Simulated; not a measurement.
# V_F in Rb2SiF6 (Fm-3m), charge 0, part 3 of 3

How does the lattice of Rb2SiF6 (Fm-3m) respond to V_F at charge 0, and which states lie at the filling edge? The model is a cell of 72 host atoms with 1 F taken out.

Plane-wave PAW DFT, PBEsol and LDA; relaxation and single points of a defect supercell.

So far. Step 3 (Single point): Under PBEsol at one point at (¼, ¼, ¼), the highest filled state is spin up, spread over 4 of 71 atoms, and the lowest empty one, 1.56 eV above it, is spin down, spread over 7 of 71 atoms.

### Step 5. One more run at this charge

Level of this step: plane-wave DFT, PBEsol; single point of a neutral defect supercell on the structure relaxed with PBEsol, settings changed.

A result that moves with a numerical setting isn't converged in it, so settings are changed against the first run's last step.

Input file q0_M1.try0/input.yaml:

```yaml
crystal:
  lattice:
    - [0.0, 8.41537765, 8.41537765]
    - [8.41537765, 0.0, 8.41537765]
    - [8.41537765, 8.41537765, 0.0]
  atoms:
    - { symbol: Rb, position: [0.37488928, 0.37581028, 0.37185981] }
    - { symbol: Rb, position: [0.12502735, 0.12561912, 0.12470594] }
[... 7 atom lines left out ...]
    - { symbol: Rb, position: [0.37494426, 0.3756542, 0.87698543] }
[... 4 atom lines left out ...]
    - { symbol: F, position: [0.10231757, 0.39995022, 0.59961531] }
[... 1 atom line left out ...]
    - { symbol: F, position: [0.40050417, 0.1033659, 0.59974524] }
[... 3 atom lines left out ...]
    - { symbol: F, position: [0.39347085, 0.60018226, 0.40019856] }
[... 6 atom lines left out ...]
    - { symbol: Rb, position: [0.1226414, 0.62800103, 0.62459444] }
[... 6 atom lines left out ...]
    - { symbol: F, position: [0.39456831, 0.60079253, 0.60534982] }
[... 7 atom lines left out ...]
    - { symbol: F, position: [0.59886324, 0.39360264, 0.40053315] }
[... 2 atom lines left out ...]
    - { symbol: Rb, position: [0.62768696, 0.12301862, 0.62482751] }
[... 4 atom lines left out ...]
    - { symbol: F, position: [0.59998551, 0.39418699, 0.60567602] }
[... 6 atom lines left out ...]
    - { symbol: F, position: [0.59845923, 0.59777309, 0.40095131] }
[... 6 atom lines left out ...]
    - { symbol: Si, position: [0.49673841, 0.4971845, 0.50293086] }
[... 5 atom lines left out ...]
    - { symbol: F, position: [0.89915314, 0.60231163, 0.60065636] }
  host:
    repeats: [2, 2, 2]
    atoms:
      - { symbol: Rb, position: [0.75, 0.75, 0.75] }
      - { symbol: Rb, position: [0.25, 0.25, 0.25] }
      # ... 7 more atoms of the perfect host
basis:
  ecutwfc: "300 eV"
  xc_grid: 2
hamiltonian:
  xc: pbesol
kpoints:
  mp_grid: { grid: [1, 1, 1], shift: [0.0, 0.0, 0.0] }
magnetization:
  spin_polarized: true
  initial_magnetization: 1
  spin_locking: { lock_magnetization: hard }
scf:
  occupations: { method: fixed }
  max_iter: 60
output:
  forces: true
  eigenvalues: true
  charged_corrections:
    epsilon: 1.95
    static_epsilon: 5.53
    defect_position: [0.398113, 0.398113, 0.601887]
```

On the command line:

```console
> dft run input.yaml --threads 4 --pin off --max-ram 6594MiB --backend cpu --events-out ev --progress --plain --runs-dir out
```

Numbers of over 12 decimals in the logs are rounded to 6 here.

What it wrote:

```text
[...]
Warning: basis.ecutwfc = 300 eV is below the records' recommended 420 eV, and the density's cutoff is lower with it unless basis.ecutrho_ratio is high enough to keep the records' density cutoff: compare with a run at a higher cutoff
[...]
Crystal: 71 atoms, lattice volume = 1191.930 Å³
Basis set: ecut = 300 eV, 14163 PW (Γ), exchange–correlation on 144×144×144 points (8 copies of the dense FFT grid, shifted against one another)
Bands: 324, of which v1, the nominal top of the filled ones, is band 253 counted from 1 (252 counted from 0)
Symmetry: 1 space group operations
[...]
k-points: 1
[...]
Starting moments: Σ|m| = 1 μB on 71 of 71 sites
[...]
SCF iter   1: F=—  HF=-94176.194929 eV  |F-HF|=—  |Δ(HF+E_count)|=         —  Δρ=4.99e-2 (↑4.99e-2 ↓4.94e-2)  dr2=1.21e2  dr2_m=9.94e-2  M=1.000 μB ∫|m|=1.046 μB  β_m=0.30  ethr=3.10e-3  ⟨swp⟩=5.0  Hψ=2504  notcnv=0  defer=138
[...]
SCF iter  11: F=-94128.253500 eV  HF=-94128.253500 eV  |F-HF|=1.18e-7  |Δ(HF+E_count)|=   2.58e-6  Δρ=1.03e-6 (↑1.02e-6 ↓1.03e-6)  dr2=5.39e-8  dr2_m=4.46e-10  M=1.000 μB ∫|m|=1.034 μB  ethr=1.98e-11  ⟨swp⟩=17.0  Hψ=4832  notcnv=0
SCF 1 converged in 11 iterations: F = -94128.253500 eV  dr2 = 5.39e-8
[...]
SCF converged after 11 iterations
[...]
Magnetization: 1.0000 μB (253.0000 up, 252.0000 down)
Absolute magnetization: 1.0352 μB (∫|ρ↑−ρ↓|, with the PAW one-centre terms)
[...]
Per-site moments (μB) at R_I (Å): [(0.00504532, 1.222684), (5.878491364526793e-5, 1.233121), (2.0755175051091068e-5, 0.703463), [... 68 left out ...]
Free energy (F): -94128.253500 eV
[...]
Internal energy: -94128.253500 eV  (E = F + TS)
E sigma→0 (E₀):  -94128.253500 eV
Fermi energy:    5.624442 (↑ 5.624442, ↓ 0.669967) eV
[...]
--- Forces (eV/Å), atoms counted from 1 ---
  atom   1  Rb    -0.00125536    -0.00031744     0.00149717
  atom   2  Rb     0.00074030     0.00005528    -0.00013825
  [... 7 atoms left out ...]
  atom  10  Rb     0.00067798     0.00178231     0.00120009
  [... 10 atoms left out ...]
  atom  21  F      0.00063270     0.03568408    -0.02291169
  [... 6 atoms left out ...]
  atom  28  Rb     0.00164788    -0.00108294     0.00063158
  [... 6 atoms left out ...]
  atom  35  F     -0.03537487    -0.00039278    -0.02665556
  [... 7 atoms left out ...]
  atom  43  F      0.03653737     0.00103038    -0.02015154
  [... 2 atoms left out ...]
  atom  46  Rb    -0.00151009     0.00031248     0.00021687
  [... 4 atoms left out ...]
  atom  51  F      0.00163562    -0.03513553    -0.02393387
  [... 6 atoms left out ...]
  atom  58  F      0.00313491     0.00043931     0.00608825
  [... 6 atoms left out ...]
  atom  65  Si    -0.00151188    -0.00207550     0.05461059
  [... 6 atoms left out ...]
  max |Σ_I F_I| component: 7.58e-5 eV/Å
--- Band table (eV) ---
[...]
```

Run time: 20 s. Hardware: 4 threads of Intel Xeon Platinum 8488C (Sapphire Rapids), shared host; peak memory 1.6 GiB; 75 s of CPU time.

The run converged with other settings, drawn as a test and not checked for convergence; the results below rest on the first set.

What was changed: basis.ecutwfc = "300 eV" (was 420) and kpoints.mp_grid.shift = [0.0, 0.0, 0.0] (was [0.25, 0.25, 0.25]).

Its energy stands 28.645 eV above that of the sound run.

### Step 6. A variation

The first relaxation is repeated from another random start, with a change in its input.

Input file q0_M1.try2/input.yaml:

```yaml
crystal:
  lattice:
    - [0.0, 4.20768882, 4.20768882]
    - [4.20768882, 0.0, 4.20768882]
    - [4.20768882, 4.20768882, 0.0]
  atoms:
    - { symbol: Rb, position: [0.75, 0.75, 0.75] }
    - { symbol: Rb, position: [0.25, 0.25, 0.25] }
    - { symbol: Si, position: [0.0, 0.0, 0.0] }
    - { symbol: F, position: [0.79729452, 0.20270548, 0.79729452] }
    - { symbol: F, position: [0.20270548, 0.20270548, 0.79729452] }
    - { symbol: F, position: [0.79729452, 0.79729452, 0.20270548] }
    - { symbol: F, position: [0.20270548, 0.79729452, 0.20270548] }
    - { symbol: F, position: [0.20270548, 0.79729452, 0.79729452] }
    - { symbol: F, position: [0.79729452, 0.20270548, 0.20270548] }
  supercell: [2, 2, 2]
  defects: [{ vacancy: 14 }]
basis:
  ecutwfc: 420
  xc_grid: 2
hamiltonian:
  xc: pbesol
kpoints:
  mp_grid: { grid: [1, 1, 1], shift: [0.25, 0.25, 0.25] }
magnetization:
  spin_polarized: true
  initial_magnetization: 1
  spin_locking: { lock_magnetization: hard }
scf:
  occupations: { method: fixed }
  max_iter: 60
output:
  forces: true
  charged_corrections:
    epsilon: 1.95
    static_epsilon: 5.53
    defect_position: [0.398113, 0.398113, 0.601887]
relax:
  f_tol: 0.05
  max_steps: 40
  random_displacement: { amplitude: 0.05, seed: 436 }
```

What it wrote:

```text
[...]
Crystal: 71 atoms, lattice volume = 1191.930 Å³
Basis set: ecut = 420 eV, 23289 PW (Γ), exchange–correlation on 160×160×160 points (8 copies of the dense FFT grid, shifted against one another)
Bands: 324, of which v1, the nominal top of the filled ones, is band 253 counted from 1 (252 counted from 0)
Symmetry: 1 space group operations
k-points: 1
[...]
Starting moments: Σ|m| = 1 μB on 71 of 71 sites
[...]
SCF iter   1: F=—  HF=-94199.566329 eV  |F-HF|=—  |Δ(HF+E_count)|=         —  Δρ=4.29e-2 (↑4.29e-2 ↓4.25e-2)  dr2=1.09e2  dr2_m=9.42e-2  M=1.000 μB ∫|m|=1.047 μB  β_m=0.30  ethr=3.10e-3  ⟨swp⟩=5.0  Hψ=2300  notcnv=0  defer=138
[...]
SCF iter  10: F=-94155.952111 eV  HF=-94155.952107 eV  |F-HF|=4.10e-6  |Δ(HF+E_count)|=   5.56e-5  Δρ=7.57e-6 (↑7.57e-6 ↓7.05e-6)  dr2=2.08e-6  dr2_m=1.86e-8  M=1.000 μB ∫|m|=1.020 μB  ethr=5.79e-9  ⟨swp⟩=3.5  Hψ=1447  notcnv=0
SCF 1 converged in 10 iterations: F = -94155.952111 eV  dr2 = 2.08e-6
[...]
relax step   1: F+E_penalty+E_count = -94155.95211096 eV  Δ(F+E_penalty+E_count) = +0.000e0 eV  max|allowed force component| = 3.164e0 eV/Å  Δτ_max = 0.0000 Å  (10 SCF iters, dr2 threshold 6.25e-5 eV, accepted)
[...]
relax step   2: F+E_penalty+E_count = -94156.47738475 eV  Δ(F+E_penalty+E_count) = -5.253e-1 eV  max|allowed force component| = 1.573e0 eV/Å  Δτ_max = 0.1919 Å  (7 SCF iters, dr2 threshold 1.00e-4 eV, accepted)
[...]
[... 10 atoms left out ...]
  atom  21  F     -0.00321189    -0.00277233     0.00916121
  [... 6 atoms left out ...]
  atom  28  Rb     0.00093482    -0.00244891    -0.00154684
  [... 6 atoms left out ...]
  atom  35  F      0.00151479    -0.00057876     0.00565016
  [... 7 atoms left out ...]
  atom  43  F     -0.00701747     0.00102298     0.01123669
  [... 2 atoms left out ...]
  atom  46  Rb    -0.00433989     0.00064642     0.00007913
  [... 4 atoms left out ...]
  atom  51  F      0.00044325     0.00341580     0.00501014
  [... 6 atoms left out ...]
  atom  58  F     -0.00429772    -0.00267273    -0.00414451
[...]
atom  65  Si     0.00772643    -0.00294988    -0.02469815
[...]
max |Σ_I F_I| component: 5.08e-5 eV/Å
--- Band table (eV) ---
[...]
--- Relaxed structure (4 steps of the walk, 4 accepted, 0 SCFs on fresh bases) ---
  F+E_penalty+E_count = -94156.89919882 eV   max|allowed force component| = 2.470e-2 eV/Å
  atoms:
    - { symbol: Rb, position: [0.375153, 0.375485, 0.372611] }
    - { symbol: Rb, position: [0.125111, 0.125238, 0.124221] }
[...]
- { symbol: Rb, position: [0.375548, 0.375112, 0.876906] }
[...]
- { symbol: F, position: [0.393900, 0.600177, 0.400525] }
[...]
- { symbol: Rb, position: [0.123279, 0.627502, 0.624270] }
[...]
- { symbol: F, position: [0.394477, 0.600078, 0.606227] }
[...]
- { symbol: F, position: [0.599792, 0.394205, 0.400197] }
[...]
- { symbol: Rb, position: [0.627265, 0.123189, 0.624749] }
    [... 4 atoms left out ...]
    - { symbol: F, position: [0.600502, 0.394079, 0.605865] }
    [... 6 atoms left out ...]
    - { symbol: F, position: [0.598439, 0.598385, 0.401778] }
    [... 6 atoms left out ...]
    - { symbol: Si, position: [0.497349, 0.497257, 0.503069] }
    [... 6 atoms left out ...]
[key lines of the parts left out:]
SCF converged after 8 iterations
Magnetization: 1.0000 μB (253.0000 up, 252.0000 down)
Free energy (F): -94156.899199 eV
Fermi energy:    5.684123 (↑ 5.684123, ↓ 0.713772) eV
```

The job ended after 1.9 min (4 threads; peak memory 3.8 GiB).

What was changed: loose forces. The energy moves by 0.4 meV alone, so this change doesn't matter here.

### Step 7. Outcome

```json
{
 "charge": "0",
 "total moment": "1.00 μB, locked in the input",
 "energy gained in the first finished relaxation of this state as set up": "1.01 eV, from the randomly displaced start",
 "largest displacement from the ideal sites (PBEsol)": "0.07 Å",
 "atoms nearest to the centre (PBEsol)": "Si 1.65, F 2.39, F 2.40, F 2.40, F 2.41, Rb 3.03, Rb 3.03, Rb 3.03, Rb 3.03 Å",
 "highest filled state at the first k-point": "spin up, spread over 4 of 71 atoms",
 "lowest empty state at the first k-point": "1.56 eV above it, spin down, spread over 7 of 71 atoms",
 "largest contact hyperfine coupling": "-979 MHz (29Si, Si65)"
}
```

What this shows: At charge 0 the cell relaxes by 1.01 eV from its start (a figure that depends in part on that start) in its first finished relaxation; after the last one (PBEsol) atoms stand up to 0.07 Å from the ideal sites; at the first k-point the highest filled state is spread over 4 of 71 atoms and the lowest empty one lies 1.56 eV above it. place-levels (PBEsol) holds charge 0 at 1 μB, and puts (+1/0) at 5.46 eV and (0/−1) at 6.13 eV above the valence top, with a gap of 7.26 eV. The energy fell by 1.009 eV from the randomly displaced start; against the sites as typed, F43 ends farthest off, by 0.07 Å, once the mean shift is taken out. Limits: one k-point off the zone centre stands for the whole zone; PBEsol makes the gap too small and tends to spread out bound carriers.

[Logs are printed without paths, hosts, clocks, repeated set-up lines and the standing remarks that a program may print on its own settings, such as how far it seeks lower states.]

[Hosts, paths, dates, database ids (printed as entryN), source tags and the programs' standing remarks are cut or masked in the printed files.]

[A defect's name tells the site on which it was built; relaxed atoms can leave that site.]

[For some hosts the program warned that the k-mesh of the response run may be too coarse for force constants and the static dielectric constant; such warnings are not shown here.]
